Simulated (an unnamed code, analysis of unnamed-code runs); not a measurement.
# Charge state +1 of V_S (site 2) in SrAl2S4 (Cccm)

Wanted: the geometry of V_S (site 2) at charge +1 in SrAl2S4 (Cccm), and the states that it brings. We take a cell of 126 host atoms with 1 S taken out.

Program: the unnamed code. Level of theory: plane-wave PAW DFT, PBEsol; relaxation and single points of a defect supercell at fixed charge in a uniform background. Results are calculated unless marked as measured.

## 1. The starting structure

The cell holds 125 atoms: 18 Sr, 36 Al and 71 S. Its edges and angles: a = 17.905 Å, b = 17.905 Å, c = 10.415 Å, α = 90.0°, β = 90.0°, γ = 120.6°. It derives from SrAl2S4 (space group Cccm). Nearest the centre at fractional (0.333, 0.500, 0.835): Al17 at 2.27 Å, Al60 at 2.27 Å, Sr58 at 3.11 Å, Sr16 at 3.11 Å, S68 at 3.44 Å, S27 at 3.45 Å, S82 at 3.45 Å, S21 at 3.75 Å. The cell carries charge +1.

Known beforehand: the electronic dielectric constant, (5.15, 4.65, 4.64), and the static one, (9.32, 8.46, 7.92), from a response run on this crystal (DFPT, PBEsol) at that run's own cell.

The cell's shortest repeat is 10.4 Å.

Spin is on, and the cell's moment is fixed at 1 μB.

## 2. Relaxation, PBEsol

Each atom starts 0.08 Å or so off its site in a random direction: a symmetric start keeps its symmetry, and would miss off-centre moves and Jahn–Teller distortions. Forces are taken at the zone centre alone. The cell holds 1 electron fewer than the neutral one, with a uniform background that keeps it neutral on the whole. The electron count is odd, so at least one spin is unpaired; this run locks the moment at 1 μB.

qp1_M1.relax_smeared/input.yaml

```yaml
crystal:
  lattice:
    - [2.95854282, -5.18340855, 0.0]
    - [2.95854282, 5.18340855, 0.0]
    - [0.0, 0.0, 10.41477452]
  atoms:
    - { symbol: Sr, position: [0.5, 0.5, 0.25] }
    - { symbol: Sr, position: [0.5, 0.5, 0.75] }
    - { symbol: Al, position: [0.76278122, 0.23962736, 0.0] }
    - { symbol: Al, position: [0.23721878, 0.76037264, 0.0] }
    - { symbol: Al, position: [0.76037264, 0.23721878, 0.5] }
    - { symbol: Al, position: [0.23962736, 0.76278122, 0.5] }
    - { symbol: S, position: [0.35272769, 0.18213433, 0.0] }
    - { symbol: S, position: [0.64727231, 0.81786567, 0.0] }
    - { symbol: S, position: [0.81786567, 0.64727231, 0.5] }
    - { symbol: S, position: [0.18213433, 0.35272769, 0.5] }
    - { symbol: S, position: [0.5, 0.0, 0.33486192] }
    - { symbol: S, position: [0.0, 0.5, 0.16513808] }
    - { symbol: S, position: [0.5, 0.0, 0.66513808] }
    - { symbol: S, position: [0.0, 0.5, 0.83486192] }
  supercell: [3, 3, 1]
  defects: [{ vacancy: 69 }]
total_charge: 1
basis:
  ecutwfc: 420
  xc_grid: 2
hamiltonian:
  xc: pbesol
kpoints:
  mp_grid: { grid: [1, 1, 1] }
magnetization:
  spin_polarized: true
  initial_magnetization: 1
  spin_locking: { lock_magnetization: hard }
scf:
  occupations: { method: fermi_dirac, width: 0.01 }
  max_iter: 60
output:
  forces: true
  charged_corrections: { epsilon: [5.15, 4.65, 4.64], static_epsilon: [9.32, 8.46, 7.92] }
relax:
  f_tol: 0.01
  max_steps: 80
  random_displacement: { amplitude: 0.08, seed: 7 }
checkpoint:
  write: "../qp1_M1.relax_smeared.run"
  compress: false
  write_wavefunctions: true
  write_every: 100000
```

Launch:

```console
$ dft run input.yaml --threads 4 --pin off --max-ram 15073MiB --backend cpu --events-out ev --progress --plain --runs-dir out
```

Numbers of over 12 decimals in the logs are rounded to 6 here.

Output:

```text
[... repeated set-up lines and file paths are left out, and long positions are rounded to six places ...]
Engine: dft, aarch64-unknown-linux-gnu
Pseudopotentials: kind: paw
Pseudopotential: Sr, paw, valence charge 10, recommended cutoff 420 eV (normal), Sr.paw
Pseudopotential: Al, paw, valence charge 3, recommended cutoff 420 eV (normal), Al.paw
Pseudopotential: S, paw, valence charge 6, recommended cutoff 420 eV (normal), S.paw
Functional definition: PBEsol
  exchange = pbesol_x
  correlation = pbesol_c
Crystal: 125 atoms, lattice volume = 2874.853 Å³
Basis set: ecut = 420 eV, 56257 PW (Γ), exchange–correlation on 240×240×144 points (8 copies of the dense FFT grid, shifted against one another)
Bands: 482, of which v1, the nominal top of the filled ones, is band 357 counted from 1 (356 counted from 0)
Symmetry: 1 space group operations
k-points: 1
Non-local potential: Sr, projectors of the file, l = 0: 3, l = 1: 2, l = 2: 2
Non-local potential: Al, projectors of the file, l = 0: 2, l = 1: 2, l = 2: 1
Non-local potential: S, projectors of the file, l = 0: 2, l = 1: 2, l = 2: 2
PAW form: soft (Blöchl's): semilocal exchange-correlation on the pseudo side does not see the compensation charge
PAW frozen core: Sr, regenerated for the run's functional, and the local potential with it (the file was generated under x = pbe(κ = 0.804, μ = 0.219515), c = pbe(β = 0.066725))
PAW frozen core: Al, regenerated for the run's functional, and the local potential with it (the file was generated under x = pbe(κ = 0.804, μ = 0.219515), c = pbe(β = 0.066725))
PAW frozen core: S, regenerated for the run's functional, and the local potential with it (the file was generated under x = pbe(κ = 0.804, μ = 0.219515), c = pbe(β = 0.066725))
PAW one-centre angular grid: Sr, 110 points (default); XC on 64 Gauss nodes
PAW one-centre angular grid: Al, 110 points (default); XC on 64 Gauss nodes
PAW one-centre angular grid: S, 110 points (default); XC on 64 Gauss nodes
Initial density: superposition of atomic densities (chi_scale 0.1, normalization cell, long waves kept (reshape's long-wave potential 0.15 eV rms))
Starting moments: Σ|m| = 1 μB on 125 of 125 sites
Initial wavefunctions: pseudopotential atomic-orbital guess
Functional: x = pbesol(κ = 0.804, μ = 0.123457), c = pbesol(β = 0.046)
SCF iter   1: F=—  HF=-144781.052531 eV  |F-HF|=—  |Δ(HF+E_count)|=         —  Δρ=1.90e-2 (↑1.87e-2 ↓1.90e-2)  dr2=7.03e1  dr2_m=4.31e-2  M=1.000 μB ∫|m|=1.024 μB  β_m=0.30  ethr=3.10e-3  ⟨swp⟩=9.0  Hψ=5580  notcnv=0  defer=127
preconditioner: auto → Resta (q_TF=auto, 2.163 Å⁻¹)  ε∞=4.2  [insulator: Δε(μ)=1.218 eV  Ē_g=9.204 eV  σ=0.010 eV  W_gap=1.00  n_scr=498 (ndim 8)  ℏωp=16.5 eV  f_vac=0.000  D(μ)=0.00/eV (n_scr^D=0)  ε∞_Penn≈4.2]
spin=Collinear: Resta preconditioning applied to the charge; magnetization (m = ρ↑ − ρ↓) channel mixes plain (no charge-response kernel on spin).
SCF iter   2: F=—  HF=-144767.827989 eV  |F-HF|=—  |Δ(HF+E_count)|=    1.32e1  Δρ=1.35e-2 (↑1.34e-2 ↓1.35e-2)  dr2=3.63e1  dr2_m=2.48e-2  M=1.000 μB ∫|m|=1.025 μB  β_m=0.65  ethr=3.10e-3  ⟨swp⟩=4.0  Hψ=1805  notcnv=0  defer=238
SCF iter   3: F=—  HF=-144754.235702 eV  |F-HF|=—  |Δ(HF+E_count)|=    1.36e1  Δρ=2.26e-3 (↑2.26e-3 ↓2.26e-3)  dr2=6.98e-1  dr2_m=2.65e-4  M=1.000 μB ∫|m|=1.045 μB  β_m=0.82  ethr=3.10e-3  ⟨swp⟩=4.0  Hψ=1476  notcnv=0  defer=238
SCF iter   4: F=—  HF=-144754.323348 eV  |F-HF|=—  |Δ(HF+E_count)|=   8.76e-2  Δρ=4.44e-4 (↑4.44e-4 ↓4.41e-4)  dr2=4.50e-2  dr2_m=1.38e-5  M=1.000 μB ∫|m|=1.049 μB  β_m=0.90  ethr=9.78e-5  ⟨swp⟩=3.5  Hψ=1470  notcnv=0  defer=238
SCF iter   5: F=—  HF=-144754.361110 eV  |F-HF|=—  |Δ(HF+E_count)|=   3.78e-2  Δρ=1.57e-4 (↑1.57e-4 ↓1.54e-4)  dr2=7.33e-3  dr2_m=1.53e-6  M=1.000 μB ∫|m|=1.051 μB  β_m=0.95  ethr=6.32e-6  ⟨swp⟩=4.5  Hψ=1311  notcnv=0  defer=238
SCF iter   6: F=—  HF=-144754.374224 eV  |F-HF|=—  |Δ(HF+E_count)|=   1.31e-2  Δρ=6.56e-5 (↑6.46e-5 ↓6.56e-5)  dr2=1.33e-3  dr2_m=6.58e-7  M=1.000 μB ∫|m|=1.049 μB  β_m=0.97  ethr=1.03e-6  ⟨swp⟩=4.0  Hψ=1314  notcnv=0  defer=238
SCF iter   7: F=—  HF=-144754.377154 eV  |F-HF|=—  |Δ(HF+E_count)|=   2.93e-3  Δρ=2.28e-5 (↑2.28e-5 ↓2.20e-5)  dr2=1.27e-4  dr2_m=1.40e-7  M=1.000 μB ∫|m|=1.049 μB  β_m=0.98  ethr=1.86e-7  ⟨swp⟩=3.0  Hψ=1545  notcnv=0  defer=238
SCF iter   8: F=—  HF=-144754.377400 eV  |F-HF|=—  |Δ(HF+E_count)|=   2.46e-4  Δρ=7.40e-6 (↑7.27e-6 ↓7.40e-6)  dr2=1.40e-5  dr2_m=1.44e-8  M=1.000 μB ∫|m|=1.049 μB  β_m=0.97  ethr=1.78e-8  ⟨swp⟩=2.0  Hψ=1362  notcnv=0  defer=238
SCF iter   9: F=-144754.377414 eV  HF=-144754.377414 eV  |F-HF|=2.60e-7  |Δ(HF+E_count)|=   1.42e-5  Δρ=2.32e-6 (↑2.32e-6 ↓2.11e-6)  dr2=1.00e-6  dr2_m=4.07e-9  M=1.000 μB ∫|m|=1.049 μB  ethr=3.51e-10  ⟨swp⟩=4.0  Hψ=2950  notcnv=0
SCF 1 converged in 9 iterations: F = -144754.377414 eV  dr2 = 1.00e-6
  greatest PAW one-centre occupation: 0.986 electrons in one spin orbital (limit 2), on the Sr atom at site 15 (counted from 0), in its partial waves of l = 0
relax step   1: F+E_penalty+E_count = -144754.37741442 eV  Δ(F+E_penalty+E_count) = +0.000e0 eV  max|allowed force component| = 1.896e0 eV/Å  Δτ_max = 0.0000 Å  (9 SCF iters, dr2 threshold 2.50e-6 eV, accepted)
[... the SCF cycles and remarks between the steps are left out from here to the last step ...]
relax step   2: F+E_penalty+E_count = -144757.15963507 eV  Δ(F+E_penalty+E_count) = -2.782e0 eV  max|allowed force component| = 8.356e-1 eV/Å  Δτ_max = 0.1997 Å  (7 SCF iters, dr2 threshold 1.00e-4 eV, accepted)
relax step   3: F+E_penalty+E_count = -144757.73912916 eV  Δ(F+E_penalty+E_count) = -5.795e-1 eV  max|allowed force component| = 8.983e-2 eV/Å  Δτ_max = 0.1472 Å  (6 SCF iters, dr2 threshold 4.36e-5 eV, accepted)
relax step   4: F+E_penalty+E_count = -144757.75005755 eV  Δ(F+E_penalty+E_count) = -1.093e-2 eV  max|allowed force component| = 3.592e-2 eV/Å  Δτ_max = 0.0396 Å  (6 SCF iters, dr2 threshold 5.04e-7 eV, accepted)
SCF iter   1: F=—  HF=-144757.752962 eV  |F-HF|=—  |Δ(HF+E_count)|=         —  Δρ=1.59e-4 (↑1.57e-4 ↓1.59e-4)  dr2=3.73e-3  dr2_m=7.53e-6  M=1.000 μB ∫|m|=1.045 μB  β_m=0.30  ethr=5.28e-6  ⟨swp⟩=6.0  Hψ=2559  notcnv=0  defer=239
SCF iter   2: F=—  HF=-144757.752558 eV  |F-HF|=—  |Δ(HF+E_count)|=   4.04e-4  Δρ=1.13e-4 (↑1.11e-4 ↓1.13e-4)  dr2=1.68e-3  dr2_m=4.03e-6  M=1.000 μB ∫|m|=1.045 μB  β_m=0.62  ethr=5.22e-7  ⟨swp⟩=1.0  Hψ=1110  notcnv=0  defer=239
SCF iter   3: F=—  HF=-144757.752174 eV  |F-HF|=—  |Δ(HF+E_count)|=   3.84e-4  Δρ=1.98e-5 (↑1.97e-5 ↓1.98e-5)  dr2=3.51e-5  dr2_m=1.24e-7  M=1.000 μB ∫|m|=1.045 μB  β_m=0.70  ethr=2.36e-7  ⟨swp⟩=2.0  Hψ=1403  notcnv=0  defer=239
SCF iter   4: F=—  HF=-144757.753072 eV  |F-HF|=—  |Δ(HF+E_count)|=   8.98e-4  Δρ=4.80e-6 (↑4.75e-6 ↓4.80e-6)  dr2=3.42e-6  dr2_m=1.36e-8  M=1.000 μB ∫|m|=1.045 μB  β_m=0.76  ethr=4.92e-9  ⟨swp⟩=2.0  Hψ=1373  notcnv=0  defer=239
SCF iter   5: F=—  HF=-144757.753073 eV  |F-HF|=—  |Δ(HF+E_count)|=   1.24e-6  Δρ=1.38e-6 (↑1.36e-6 ↓1.38e-6)  dr2=3.14e-7  dr2_m=1.14e-9  M=1.000 μB ∫|m|=1.045 μB  β_m=0.88  ethr=4.79e-10  ⟨swp⟩=2.5  Hψ=1153  notcnv=0  defer=239
SCF iter   6: F=-144757.753073 eV  HF=-144757.753073 eV  |F-HF|=5.82e-11  |Δ(HF+E_count)|=   2.83e-7  Δρ=5.11e-7 (↑5.11e-7 ↓5.07e-7)  dr2=7.85e-8  dr2_m=9.79e-11  M=1.000 μB ∫|m|=1.045 μB  ethr=1.40e-11  ⟨swp⟩=4.0  Hψ=2673  notcnv=0
SCF 5 converged in 6 iterations: F = -144757.753073 eV  dr2 = 7.85e-8
relax step   5: F+E_penalty+E_count = -144757.75307305 eV  Δ(F+E_penalty+E_count) = -3.016e-3 eV  max|allowed force component| = 5.911e-3 eV/Å  Δτ_max = 0.0145 Å  (6 SCF iters, accepted)
NSCF: frozen V_eff on 1 k-points
the band table was solved once a step of the walk had ended and its energy, with any forces and stress, was formed, with the checks that follow a solve (4255 applications of the Hamiltonian). They found nothing against the state; [...]
SCF converged after 6 iterations
Stability checked in part: among states of this total moment the steps that led to this state did not find it unstable. No probe was made; neither looks for a lower state of another moment (fixed_total_moment; see scf.lower_state_search)
Magnetization: 1.0000 μB (357.0000 up, 356.0000 down)
Absolute magnetization: 1.0479 μB (∫|ρ↑−ρ↓|, with the PAW one-centre terms)
Spin contamination: 0.0029 ħ² per cell (⟨S²⟩ above its minimum at these occupations)
Per-site moments (μB) at R_I (Å): [(0.000701934, 1.264094), (5.036611194507102e-6, 1.258091), (-1.4626426682005017e-5, 0.927779), [... 122 left out ...]
Free energy (F): -144757.753073 eV
Harris-Foulkes:  -144757.753073 eV  (|F-HF|=5.82e-11)
Internal energy: -144757.753073 eV  (E = F + TS)
E sigma→0 (E₀):  -144757.753073 eV
Fermi energy:    5.551207 (↑ 6.305888, ↓ 5.196730) eV
--- Per-component energies (eV) ---
  E_band       = -2246.404018
  E_kinetic    = 12895.321854
  E_local      = -23423.250785  (includes V_loc(G=0)·N_el)
  E_nonlocal   = 6048.757243
  E_hartree    = 6840.227667
  E_xc         = -11371.933867
  E_vxc        = -10211.083493  (∫ρ·V_xc dr)
  E_paw        = -105451.665830  (= ΣΔE_a)
  E_vpaw       = -1236.605707  (= ΣTr[D̂ρ^β])
  E_aug_tail   = -0.000001  (compensation charges beyond the density's cutoff)
  E_ewald      = -30302.715013
  E_core_change = 7.505659  (= ΣΔE_core)
  E_smearing   = -0.000000  (= −TS)
  E_closure    = 0.000000  (closes the sum)
  E_deformation_potential = 12.207693  (in the stress; not in F)
  Σ components = -144757.753073   (vs F -144757.753073, Δ=0.00e0)
--- Forces (eV/Å), atoms counted from 1 ---
  atom   1  Sr     0.00066680    -0.00247649     0.00058734
  atom   2  Sr    -0.00253920    -0.00344947     0.00030621
  [... 13 atoms left out ...]
  atom  16  Sr    -0.00067771     0.00157006     0.00400091
  atom  17  Al     0.00032333     0.00290023    -0.00096457
  [... 1 atom left out ...]
  atom  19  Al    -0.00501212     0.00410403    -0.00591047
  [... 1 atom left out ...]
  atom  21  S      0.00186122     0.00056591     0.00228371
  [... 5 atoms left out ...]
  atom  27  S      0.00309261     0.00002781     0.00043503
  [... 30 atoms left out ...]
  atom  58  Sr     0.00078931    -0.00067443     0.00304755
  [... 1 atom left out ...]
  atom  60  Al     0.00050701     0.00005006    -0.00270762
  [... 3 atoms left out ...]
  atom  64  S     -0.00025432    -0.00279862     0.00128980
  [... 3 atoms left out ...]
  atom  68  S     -0.00072599    -0.00175257    -0.00359372
  [... 13 atoms left out ...]
  atom  82  S     -0.00127643    -0.00260258    -0.00206442
  [... 43 atoms left out ...]
  max |Σ_I F_I| component: 2.72e-5 eV/Å
--- Charged-cell corrections in eV (Makov–Payne, q = +1.000 e, ε = [9.320, 8.460, 7.920]) ---
  F (periodic)     = -144757.753073  (uncorrected; the corrections below are reported, never added to it)
  E_corr1          = +0.159837  (monopole, q²α_M/2ε̄L, of the cell on which ε is isotropic)
  F Makov-Payne    = -144757.593236  (F + E_corr1; no measured alignment; for a localised charge, not one spread in a band: unchecked)
  no potential alignment in this run, which stands beside a crystal: run the host's input off dft write-host-input, and read the two finished runs by dft place-levels (neither reads a slab, a wire or a sheet, whose cell leaves a vacuum)
--- Band table (eV) ---
  k-point 0 ↑: bands = ["-29.3216", "-29.3197", "-29.2206", "-29.2180", [... 474 left out ...] "10.6016", "10.6629", "10.7309", "10.7386"]
  k-point 0 ↓: bands = ["-29.3194", "-29.3175", "-29.2205", "-29.2179", [... 474 left out ...] "10.6366", "10.6810", "10.7372", "10.7465"]
--- Relaxed structure (5 steps of the walk, 5 accepted, 0 SCFs on fresh bases) ---
  F+E_penalty+E_count = -144757.75307305 eV   max|allowed force component| = 5.911e-3 eV/Å
  atoms:
    - { symbol: Sr, position: [0.166498, 0.165920, 0.251223] }
    - { symbol: Sr, position: [0.166707, 0.165333, 0.748589] }
    [... 13 atoms left out ...]
    - { symbol: Sr, position: [0.156726, 0.497327, 0.745827] }
    - { symbol: Al, position: [0.254674, 0.413034, 0.014368] }
    [... 1 atom left out ...]
    - { symbol: Al, position: [0.253596, 0.412826, 0.502246] }
    [... 1 atom left out ...]
    - { symbol: S, position: [0.121357, 0.396967, -0.002084] }
    [... 5 atoms left out ...]
    - { symbol: S, position: [0.167897, 0.335476, 0.668628] }
    [... 30 atoms left out ...]
    - { symbol: Sr, position: [0.510235, 0.502944, 0.745829] }
    [... 1 atom left out ...]
    - { symbol: Al, position: [0.412238, 0.587275, 0.014393] }
    [... 3 atoms left out ...]
    - { symbol: S, position: [0.545531, 0.603313, -0.002074] }
    [... 3 atoms left out ...]
    - { symbol: S, position: [0.333452, 0.500162, 0.176619] }
    [... 13 atoms left out ...]
    - { symbol: S, position: [0.498920, 0.664749, 0.668643] }
    [... 43 atoms left out ...]
```

Run time: 6.1 min. Hardware: 4 threads of Arm Neoverse V1, shared host; peak memory 7 GiB.

Relaxation path:

```csv
step,energy less that of the first step (eV),largest force component (eV/Å)
1,0.0000,1.8956
2,-2.7822,0.8356
3,-3.3617,0.0898
4,-3.3726,0.0359
5,-3.3757,0.0059
```

The atoms that moved most (Å, from the sites as typed, ahead of the random displacement, the mean shift of all atoms taken out):

```csv
atom,dx,dy,dz,length
Sr58,0.115,-0.113,-0.044,0.167
Sr16,-0.114,0.113,-0.044,0.167
Al60,0.000,0.010,0.149,0.150
Al17,0.000,-0.009,0.149,0.149
S68,0.000,0.001,0.119,0.119
Sr15,-0.016,0.054,0.033,0.065
Sr57,0.016,-0.054,0.032,0.065
S64,-0.057,0.014,-0.022,0.063
```

The largest force component ends at 0.0059 eV/Å, within the tolerance of 0.01 eV/Å. The energy fell by 3.38 eV, counted from the randomly displaced start.

The atoms nearest to the centre after the run:

```csv
atom,distance (Å)
Al17,2.382
Al60,2.385
Sr16,3.272
Sr58,3.275
S27,3.402
S82,3.405
S68,3.559
S21,3.684
S64,3.687
```

(Part 1 of 2 ends here.)

[Logs are printed without paths, hosts, clocks, repeated set-up lines and the standing remarks that a program may print on its own settings, such as how far it seeks lower states.]

[Hosts, paths, dates, database ids (printed as entryN), source tags and the programs' standing remarks are cut or masked in the printed files.]

[A defect's name tells the site on which it was built; relaxed atoms can leave that site.]

[For some hosts the program warned that the k-mesh of the response run may be too coarse for force constants and the static dielectric constant; such warnings are not shown here.]
